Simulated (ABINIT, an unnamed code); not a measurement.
# A GW chain in ABINIT: LiBr (P6_3mc), part 2 of 3

How does a plane-wave GW calculation on LiBr (P6_3mc) run from the first input to the gap?

ABINIT 10.8.3; LDA and many-body steps on it, plane waves. Known limits of the many-body steps: not at the basis limit; no spin-orbit coupling; coarse k mesh.

So far. Step 2 (Ground state): The gap is direct, at Γ.

## 3. Bands along the symmetry lines

Level of this step: DFT, LDA, plane waves, norm-conserving pseudopotentials (ABINIT).

Levels along a band path, at the cheap level, show where the edges lie and whether the meshes to come will hold them.

File run.abi:

```
acell 3*1.0 Angstrom
rprim 
  4.139870978409 -0.000000000002 0.000000000000
  -2.069935489203 3.585233435693 0.000000000000
  0.000000000000 0.000000000000 6.693291490000
ntypat 2
znucl 3 35
natom 4
typat 1 1 2 2
xred 
  0.666666666667 0.333333333333 0.876875240000
  0.333333333333 0.666666666667 0.376875240000
  0.666666666667 0.333333333333 0.498122760000
  0.333333333333 0.666666666667 0.998122760000
pp_dirpath "pseudos"
pseudos "Li.upf, Br.upf"
ecut 33
iscf -2
irdden 1
kptopt 0
nkpt 75
kpt 
  0.00000000 0.00000000 0.00000000
  0.06250000 0.00000000 0.00000000
  0.12500000 0.00000000 0.00000000
  0.18750000 0.00000000 0.00000000
  0.25000000 0.00000000 0.00000000
  0.31250000 0.00000000 0.00000000
  0.37500000 0.00000000 0.00000000
  0.43750000 0.00000000 0.00000000
  0.50000000 0.00000000 0.00000000
  0.47916667 0.04166667 0.00000000
  0.45833333 0.08333333 0.00000000
  0.43750000 0.12500000 0.00000000
  0.41666666 0.16666666 0.00000000
  0.39583333 0.20833333 0.00000000
  0.37500000 0.25000000 0.00000000
  0.35416666 0.29166666 0.00000000
  0.33333333 0.33333333 0.00000000
  0.29166666 0.29166666 0.00000000
  0.25000000 0.25000000 0.00000000
  0.20833333 0.20833333 0.00000000
  0.16666666 0.16666666 0.00000000
  0.12500000 0.12500000 0.00000000
  0.08333333 0.08333333 0.00000000
  0.04166667 0.04166667 0.00000000
  0.00000000 0.00000000 0.00000000
  0.00000000 0.00000000 0.06250000
  0.00000000 0.00000000 0.12500000
  0.00000000 0.00000000 0.18750000
  0.00000000 0.00000000 0.25000000
  0.00000000 0.00000000 0.31250000
  0.00000000 0.00000000 0.37500000
  0.00000000 0.00000000 0.43750000
  0.00000000 0.00000000 0.50000000
  0.06250000 0.00000000 0.50000000
  0.12500000 0.00000000 0.50000000
  0.18750000 0.00000000 0.50000000
  0.25000000 0.00000000 0.50000000
  0.31250000 0.00000000 0.50000000
  0.37500000 0.00000000 0.50000000
  0.43750000 0.00000000 0.50000000
  0.50000000 0.00000000 0.50000000
  0.47916667 0.04166667 0.50000000
  0.45833333 0.08333333 0.50000000
  0.43750000 0.12500000 0.50000000
  0.41666666 0.16666666 0.50000000
  0.39583333 0.20833333 0.50000000
  0.37500000 0.25000000 0.50000000
  0.35416666 0.29166666 0.50000000
  0.33333333 0.33333333 0.50000000
  0.29166666 0.29166666 0.50000000
  0.25000000 0.25000000 0.50000000
  0.20833333 0.20833333 0.50000000
  0.16666666 0.16666666 0.50000000
  0.12500000 0.12500000 0.50000000
  0.08333333 0.08333333 0.50000000
  0.04166667 0.04166667 0.50000000
  0.00000000 0.00000000 0.50000000
  0.50000000 0.00000000 0.50000000
  0.50000000 0.00000000 0.43750000
  0.50000000 0.00000000 0.37500000
  0.50000000 0.00000000 0.31250000
  0.50000000 0.00000000 0.25000000
  0.50000000 0.00000000 0.18750000
  0.50000000 0.00000000 0.12500000
  0.50000000 0.00000000 0.06250000
  0.50000000 0.00000000 0.00000000
  0.33333333 0.33333333 0.50000000
  0.33333333 0.33333333 0.43750000
  0.33333333 0.33333333 0.37500000
  0.33333333 0.33333333 0.31250000
  0.33333333 0.33333333 0.25000000
  0.33333333 0.33333333 0.18750000
  0.33333333 0.33333333 0.12500000
  0.33333333 0.33333333 0.06250000
  0.33333333 0.33333333 0.00000000
istwfk *1
nband 17
nbdbuf 2
tolwfr 1e-08
nstep 40
prtwf 0
prtvol 0
indata_prefix "in"
outdata_prefix "out"
tmpdata_prefix "tmp"
```

Run with:

```
OMP_NUM_THREADS=1 mpirun -n 4 abinit run.abi > log
```

Numbers of over 12 decimals in the logs are rounded to 6 here.

The program printed:

```text
.Version 10.8.3 of ABINIT. v10.8.2 released Aug 2026.

 Symmetries : space group P6_3 m c (#186); Bravais hP (primitive hexag.)
[... echo of the input left out ...]
== DATASET  1 ==================================================================
-   mpi_nproc: 4, omp_nthreads: 1 (-1 if OMP is not activated)

--- !DatasetInfo
iteration_state: {dtset: 1, }
dimensions: {natom: 4, nkpt: 75, mband: 17, nsppol: 1, nspinor: 1, nspden: 1, mpw: 6102, }
cutoff_energies: {ecut:  33.0, pawecutdg:  -1.0, }
electrons: {nelect:   2.00000000E+01, charge:   0.00000000E+00, occopt:   1.00000000E+00, tsmear:   1.00000000E-02, }

 Real(R)+Recip(G) space primitive vectors, cartesian coordinates (Bohr,Bohr^-1):
 R(1)=  7.8232223  0.0000000  0.0000000  G(1)=  0.1278246  0.0737995  0.0000000
 R(2)= -3.9116112  6.7751093  0.0000000  G(2)=  0.0000000  0.1475991  0.0000000
 R(3)=  0.0000000  0.0000000 12.6484878  G(3)=  0.0000000  0.0000000  0.0790608
 Unit cell volume ucvol=  6.7041016E+02 bohr^3
 Angles (23,13,12)=  9.00000000E+01  9.00000000E+01  1.20000000E+02 degrees

 getcut: wavevector=  0.0000  0.0000  0.0000  ngfft=  45  45  72
         ecut(hartree)=     33.000   => boxcut(ratio)=   2.17493

--- Pseudopotential description ------------------------------------------------
- Li Generated using ONCVPSP code by D. R. Hamann
-  3.00000   3.00000  180309                  znucl, zion, pspdat
12 -1012 1 -1 1944                            pspcod,pspxc,lmax,lloc,mmax
     nproj     2     2     0
  pspatm : epsatm=    2.61415252
         --- l  ekb(1:nproj) -->
             0   -4.854561   -1.448487
             1   -2.179236   -0.444438
 pspatm: atomic psp has been read  and splines computed

- Br Generated using ONCVPSP code by D. R. Hamann
- 35.00000   7.00000  180309                  znucl, zion, pspdat
12 -1012 2 -1 1084                            pspcod,pspxc,lmax,lloc,mmax
     nproj     2     2     2
  pspatm : epsatm=   10.24179696
         --- l  ekb(1:nproj) -->
             0    8.567727    0.916355
[...]
pspatm: atomic psp has been read  and splines computed

--------------------------------------------------------------------------------

================================================================================
 prteigrs : about to open file out_EIG
 Non-SCF case, kpt    1 (  0.00000  0.00000  0.00000), residuals and eigenvalues=
  1.03E-09  1.24E-09  3.25E-09  3.87E-09  4.71E-09  1.77E-09  9.92E-09  1.70E-09
  4.20E-09  4.54E-09  1.63E-09  8.78E-09  3.90E-09  4.64E-09  5.14E-09  2.91E-09
  2.90E-06
 -1.6059E+00 -1.6059E+00 -5.1478E-01 -5.0515E-01 -1.2017E-01 -5.3048E-02
 -5.3048E-02 -4.0017E-02 -4.0017E-02 -3.8482E-02  1.3181E-01  2.0650E-01
  2.7184E-01  2.7184E-01  2.8569E-01  3.0693E-01  3.0693E-01
 Non-SCF case, kpt    2 (  0.06250  0.00000  0.00000), residuals and eigenvalues=
[...]
Non-SCF case, kpt   74 (  0.33333  0.33333  0.06250), residuals and eigenvalues=
[...]
2.7885E-01  2.7885E-01  3.1854E-01  3.1854E-01  3.4672E-01
 Non-SCF case, kpt   75 (  0.33333  0.33333  0.00000), residuals and eigenvalues=
[...]
-1.6059E+00 -1.6059E+00 -5.0345E-01 -5.0345E-01 -1.0869E-01 -8.8149E-02
 -8.8149E-02 -7.7628E-02 -7.2246E-02 -7.2246E-02  1.9638E-01  2.7120E-01
  2.8404E-01  2.8404E-01  3.1439E-01  3.1439E-01  3.4541E-01

--- !ResultsGS
iteration_state: {dtset: 1, }
comment   : Summary of ground state results
lattice_vectors:
- [  7.8232223,  -0.0000000,   0.0000000, ]
- [ -3.9116112,   6.7751093,   0.0000000, ]
- [  0.0000000,   0.0000000,  12.6484878, ]
lattice_lengths: [   7.82322,    7.82322,   12.64849, ]
lattice_angles: [ 90.000,  90.000, 120.000, ] # degrees, (23, 13, 12)
lattice_volume:   6.7041016E+02
convergence: {deltae:  0.000E+00, res2:  0.000E+00, residm:  9.998E-09, diffor:  0.000E+00, }
etotal    :  -4.60258052E+01
entropy   :   0.00000000E+00
fermie    :  -3.84815354E-02
cartesian_stress_tensor: null
pressure_GPa: null
xred      :
- [  6.6667E-01,   3.3333E-01,   8.7688E-01, Li]
- [  3.3333E-01,   6.6667E-01,   3.7688E-01, Li]
- [  6.6667E-01,   3.3333E-01,   4.9812E-01, Br]
- [  3.3333E-01,   6.6667E-01,   9.9812E-01, Br]
cartesian_forces: null
force_length_stats: {min: null, max: null, mean: null, }

 Integrated electronic density in atomic spheres:
 ------------------------------------------------
 Atom  Sphere_radius  Integrated_density
[...]
================================================================================

 ----iterations are completed or convergence reached----

 Mean square residual over all n,k,spin=   42.268E-10; max=  99.982E-10
 reduced coordinates (array xred) for    4 atoms
[...]
0.666666666667      0.333333333333      0.498122760000
       0.333333333333      0.666666666667      0.998122760000

 cartesian coordinates (angstrom) at end:
    1      2.069935     1.195078     5.869182
    2      1e-12     2.390156     2.522536
    3      2.069935     1.195078     3.334081
    4      1e-12     2.390156     6.680727
 length scales=  1.889726125908  1.889726125908  1.889726125908 bohr
              =  1.000000000000  1.000000000000  1.000000000000 angstroms
 prteigrs : about to open file out_EIG
 Eigenvalues (hartree) for nkpt=  75  k points:
 kpt#   1, nband= 17, wtk=  1.00000, kpt=  0.0000  0.0000  0.0000 (reduced coord)
[...]
kpt#   2, nband= 17, wtk=  1.00000, kpt=  0.0625  0.0000  0.0000 (reduced coord)
[...]
kpt#   3, nband= 17, wtk=  1.00000, kpt=  0.1250  0.0000  0.0000 (reduced coord)
[...]
kpt#  74, nband= 17, wtk=  1.00000, kpt=  0.3333  0.3333  0.0625 (reduced coord)
[...]
0.34672
 kpt#  75, nband= 17, wtk=  1.00000, kpt=  0.3333  0.3333  0.0000 (reduced coord)
  -1.60586   -1.60586   -0.50345   -0.50345   -0.10869   -0.08815   -0.08815   -0.07763
  -0.07225   -0.07225    0.19638    0.27120    0.28404    0.28404    0.31439    0.31439
   0.34541

== END DATASET(S) ==============================================================
================================================================================

 -outvars: echo values of variables after computation  --------
            nband          17
             nkpt          75
          spgroup         186
 [... the other variables as echoed above ...]

 Calculation completed.
```

This step gave:

```
gap                        : 4.634 eV
k of the valence top       : 0, 0, 0
k of the conduction bottom : 0, 0, 0
least direct gap           : 4.634 eV
```

The gap is 4.634 eV, as in the run before at this level.

The electronic bands at the labelled points (eV, zero at the top of the highest filled band):

| point | band 7 | band 8 | band 9 | band 10 | band 11 | band 12 | band 13 | band 14 |
| --- | --- | --- | --- | --- | --- | --- | --- | --- |
| Γ | -0.40 | -0.04 | -0.04 | 0.00 | 4.63 | 6.67 | 8.44 | 8.44 |
| halfway | -0.93 | -0.71 | -0.21 | -0.20 | 5.84 | 7.37 | 7.98 | 8.88 |
| M | -1.28 | -0.97 | -0.66 | -0.36 | 6.55 | 6.62 | 7.56 | 8.79 |
| halfway | -1.27 | -1.09 | -0.74 | -0.64 | 6.59 | 7.36 | 7.77 | 9.13 |
| K | -1.35 | -1.07 | -0.92 | -0.92 | 6.39 | 8.43 | 8.78 | 8.78 |
| halfway | -1.21 | -0.69 | -0.39 | -0.28 | 6.22 | 7.58 | 8.14 | 8.22 |
| Γ | -0.40 | -0.04 | -0.04 | 0.00 | 4.63 | 6.67 | 8.44 | 8.44 |
| halfway | -0.35 | -0.35 | -0.10 | -0.10 | 5.11 | 6.53 | 8.48 | 8.48 |
| A | -0.22 | -0.22 | -0.22 | -0.22 | 5.98 | 5.98 | 8.69 | 8.69 |
| halfway | -0.66 | -0.66 | -0.47 | -0.47 | 6.36 | 6.36 | 8.37 | 8.37 |
| L | -0.69 | -0.69 | -0.65 | -0.65 | 6.05 | 6.05 | 8.39 | 8.39 |
| halfway | -1.10 | -1.10 | -0.51 | -0.51 | 6.54 | 6.54 | 8.41 | 8.41 |
| H | -1.53 | -1.53 | -0.47 | -0.47 | 7.24 | 7.24 | 7.70 | 7.70 |
| halfway | -0.77 | -0.77 | -0.52 | -0.52 | 6.55 | 6.55 | 8.27 | 8.27 |
| A | -0.22 | -0.22 | -0.22 | -0.22 | 5.98 | 5.98 | 8.69 | 8.69 |
| jump to L | -0.69 | -0.69 | -0.65 | -0.65 | 6.05 | 6.05 | 8.39 | 8.39 |
| halfway | -1.03 | -0.89 | -0.55 | -0.46 | 6.05 | 6.49 | 8.45 | 8.55 |
| M | -1.28 | -0.97 | -0.66 | -0.36 | 6.55 | 6.62 | 7.56 | 8.79 |
| jump to H | -1.53 | -1.53 | -0.47 | -0.47 | 7.24 | 7.24 | 7.70 | 7.70 |
| halfway | -1.55 | -1.21 | -0.65 | -0.65 | 6.80 | 7.78 | 7.78 | 8.31 |
| K | -1.35 | -1.07 | -0.92 | -0.92 | 6.39 | 8.43 | 8.78 | 8.78 |

## 4. Empty states on the mesh, 3×3×2 mesh, 62 bands

The sums over transitions need many empty states on a uniform mesh; this step solves for them.

File run.abi:

```
acell 3*1.0 Angstrom
rprim 
  4.139870978409 -0.000000000002 0.000000000000
  -2.069935489203 3.585233435693 0.000000000000
  0.000000000000 0.000000000000 6.693291490000
ntypat 2
znucl 3 35
natom 4
typat 1 1 2 2
xred 
  0.666666666667 0.333333333333 0.876875240000
  0.333333333333 0.666666666667 0.376875240000
  0.666666666667 0.333333333333 0.498122760000
  0.333333333333 0.666666666667 0.998122760000
pp_dirpath "pseudos"
pseudos "Li.upf, Br.upf"
ecut 33
ngkpt 3 3 2
nshiftk 1
shiftk 0 0 0
kptopt 1
chksymbreak 0
iscf -2
irdden 1
istwfk *1
nband 62
nbdbuf 4
tolwfr 1e-09
nstep 60
prtvol 0
indata_prefix "in"
outdata_prefix "out"
tmpdata_prefix "tmp"
```

The program printed:

```text
.Version 10.8.3 of ABINIT. v10.8.2 released Aug 2026.

 Symmetries : space group P6_3 m c (#186); Bravais hP (primitive hexag.)
[... echo of the input left out ...]
== DATASET  1 ==================================================================
-   mpi_nproc: 4, omp_nthreads: 1 (-1 if OMP is not activated)

--- !DatasetInfo
iteration_state: {dtset: 1, }
dimensions: {natom: 4, nkpt: 6, mband: 62, nsppol: 1, nspinor: 1, nspden: 1, mpw: 6102, }
cutoff_energies: {ecut:  33.0, pawecutdg:  -1.0, }
electrons: {nelect:   2.00000000E+01, charge:   0.00000000E+00, occopt:   1.00000000E+00, tsmear:   1.00000000E-02, }

 Real(R)+Recip(G) space primitive vectors, cartesian coordinates (Bohr,Bohr^-1):
 R(1)=  7.8232223  0.0000000  0.0000000  G(1)=  0.1278246  0.0737995  0.0000000
 R(2)= -3.9116112  6.7751093  0.0000000  G(2)=  0.0000000  0.1475991  0.0000000
 R(3)=  0.0000000  0.0000000 12.6484878  G(3)=  0.0000000  0.0000000  0.0790608
 Unit cell volume ucvol=  6.7041016E+02 bohr^3
 Angles (23,13,12)=  9.00000000E+01  9.00000000E+01  1.20000000E+02 degrees

 getcut: wavevector=  0.0000  0.0000  0.0000  ngfft=  45  45  72
         ecut(hartree)=     33.000   => boxcut(ratio)=   2.17493

--- Pseudopotential description ------------------------------------------------
- Li Generated using ONCVPSP code by D. R. Hamann
-  3.00000   3.00000  180309                  znucl, zion, pspdat
12 -1012 1 -1 1944                            pspcod,pspxc,lmax,lloc,mmax
     nproj     2     2     0
  pspatm : epsatm=    2.61415252
         --- l  ekb(1:nproj) -->
             0   -4.854561   -1.448487
             1   -2.179236   -0.444438
 pspatm: atomic psp has been read  and splines computed

- Br Generated using ONCVPSP code by D. R. Hamann
- 35.00000   7.00000  180309                  znucl, zion, pspdat
12 -1012 2 -1 1084                            pspcod,pspxc,lmax,lloc,mmax
     nproj     2     2     2
  pspatm : epsatm=   10.24179696
         --- l  ekb(1:nproj) -->
             0    8.567727    0.916355
[...]
pspatm: atomic psp has been read  and splines computed

--------------------------------------------------------------------------------

================================================================================
 prteigrs : about to open file out_EIG
 Non-SCF case, kpt    1 (  0.00000  0.00000  0.00000), residuals and eigenvalues=
  6.25E-10  4.29E-10  4.06E-10  3.48E-10  1.28E-10  2.47E-10  3.91E-10  2.65E-10
  3.23E-10  3.75E-10  5.20E-11  5.86E-11  5.10E-11  1.46E-10  1.81E-10  5.35E-11
  7.48E-11  1.94E-10  4.26E-11  9.49E-11  1.90E-10  1.08E-10  1.77E-10  6.76E-11
[...]
7.27E-10  9.04E-10  7.01E-09  3.82E-08  1.09E-06  4.14E-05
 -1.6059E+00 -1.6059E+00 -5.1478E-01 -5.0515E-01 -1.2017E-01 -5.3048E-02
 -5.3048E-02 -4.0017E-02 -4.0017E-02 -3.8482E-02  1.3181E-01  2.0650E-01
[...]
1.1825E+00  1.1825E+00  1.2503E+00  1.2503E+00  1.2824E+00  1.2824E+00
  1.3078E+00  1.3253E+00
 prteigrs : prtvol=0 or 1, do not print more k-points.

--- !ResultsGS
iteration_state: {dtset: 1, }
comment   : Summary of ground state results
lattice_vectors:
- [  7.8232223,  -0.0000000,   0.0000000, ]
- [ -3.9116112,   6.7751093,   0.0000000, ]
- [  0.0000000,   0.0000000,  12.6484878, ]
lattice_lengths: [   7.82322,    7.82322,   12.64849, ]
lattice_angles: [ 90.000,  90.000, 120.000, ] # degrees, (23, 13, 12)
lattice_volume:   6.7041016E+02
convergence: {deltae:  0.000E+00, res2:  0.000E+00, residm:  9.971E-10, diffor:  0.000E+00, }
etotal    :  -4.60258052E+01
entropy   :   0.00000000E+00
fermie    :  -3.84815354E-02
cartesian_stress_tensor: null
pressure_GPa: null
xred      :
- [  6.6667E-01,   3.3333E-01,   8.7688E-01, Li]
- [  3.3333E-01,   6.6667E-01,   3.7688E-01, Li]
- [  6.6667E-01,   3.3333E-01,   4.9812E-01, Br]
- [  3.3333E-01,   6.6667E-01,   9.9812E-01, Br]
cartesian_forces: null
force_length_stats: {min: null, max: null, mean: null, }

 Integrated electronic density in atomic spheres:
 ------------------------------------------------
 Atom  Sphere_radius  Integrated_density
[...]
================================================================================

 ----iterations are completed or convergence reached----

 Mean square residual over all n,k,spin=   39.248E-11; max=  99.706E-11
 reduced coordinates (array xred) for    4 atoms
[...]
0.666666666667      0.333333333333      0.498122760000
       0.333333333333      0.666666666667      0.998122760000

 cartesian coordinates (angstrom) at end:
    1      2.069935     1.195078     5.869182
    2      1e-12     2.390156     2.522536
    3      2.069935     1.195078     3.334081
    4      1e-12     2.390156     6.680727
 length scales=  1.889726125908  1.889726125908  1.889726125908 bohr
              =  1.000000000000  1.000000000000  1.000000000000 angstroms
 prteigrs : about to open file out_EIG
 Eigenvalues (hartree) for nkpt=   6  k points:
 kpt#   1, nband= 62, wtk=  0.05556, kpt=  0.0000  0.0000  0.0000 (reduced coord)
[...]
0.96699    0.96699    0.97966    0.98501    0.99281    0.99281    1.05559    1.05559
   1.08132    1.08884    1.14501    1.15175    1.15366    1.15366    1.18253    1.18253
   1.25033    1.25033    1.28244    1.28244    1.30776    1.32530
 prteigrs : prtvol=0 or 1, do not print more k-points.

== END DATASET(S) ==============================================================
================================================================================

 -outvars: echo values of variables after computation  --------
            nband          62
             nkpt           6
          spgroup         186
 [... the other variables as echoed above ...]

 Calculation completed.
```

Numbers from this step:

| Property | Result |
| --- | --- |
| gap | 4.634 eV |
| k of the valence top | 0, 0, 0 |
| k of the conduction bottom | 0, 0, 0 |
| least direct gap | 4.634 eV |
| k points computed | 6 |
| lowest point of the top converged band, above the valence top | 32.31 eV |

On this mesh the gap is 4.634 eV.

(Part 2 of 3 ends here.)

[Paths, hosts, dates, memory and timing lines, banners, echoed tables and standing remarks are left out of the program output.]

[Logs are printed without paths, hosts, clocks, repeated set-up lines and the standing remarks that a program may print on its own settings, such as how far it seeks lower states.]

[Runs of the session that timed out or met a known fault of the program may be left out.]

[Hosts, paths, dates, database ids (printed as entryN), source tags and the programs' standing remarks are cut or masked in the printed files.]

[G0W0 gaps are taken among the corrected bands and points alone; a level outside them can change the order at an edge.]

[Where the unnamed code stands beside ABINIT at settings called matched, ABINIT's density can come from a denser mesh and the files from another edition; pairs whose starting gaps differed by over 0.03 eV were left out, so agreement reads better than it is.]
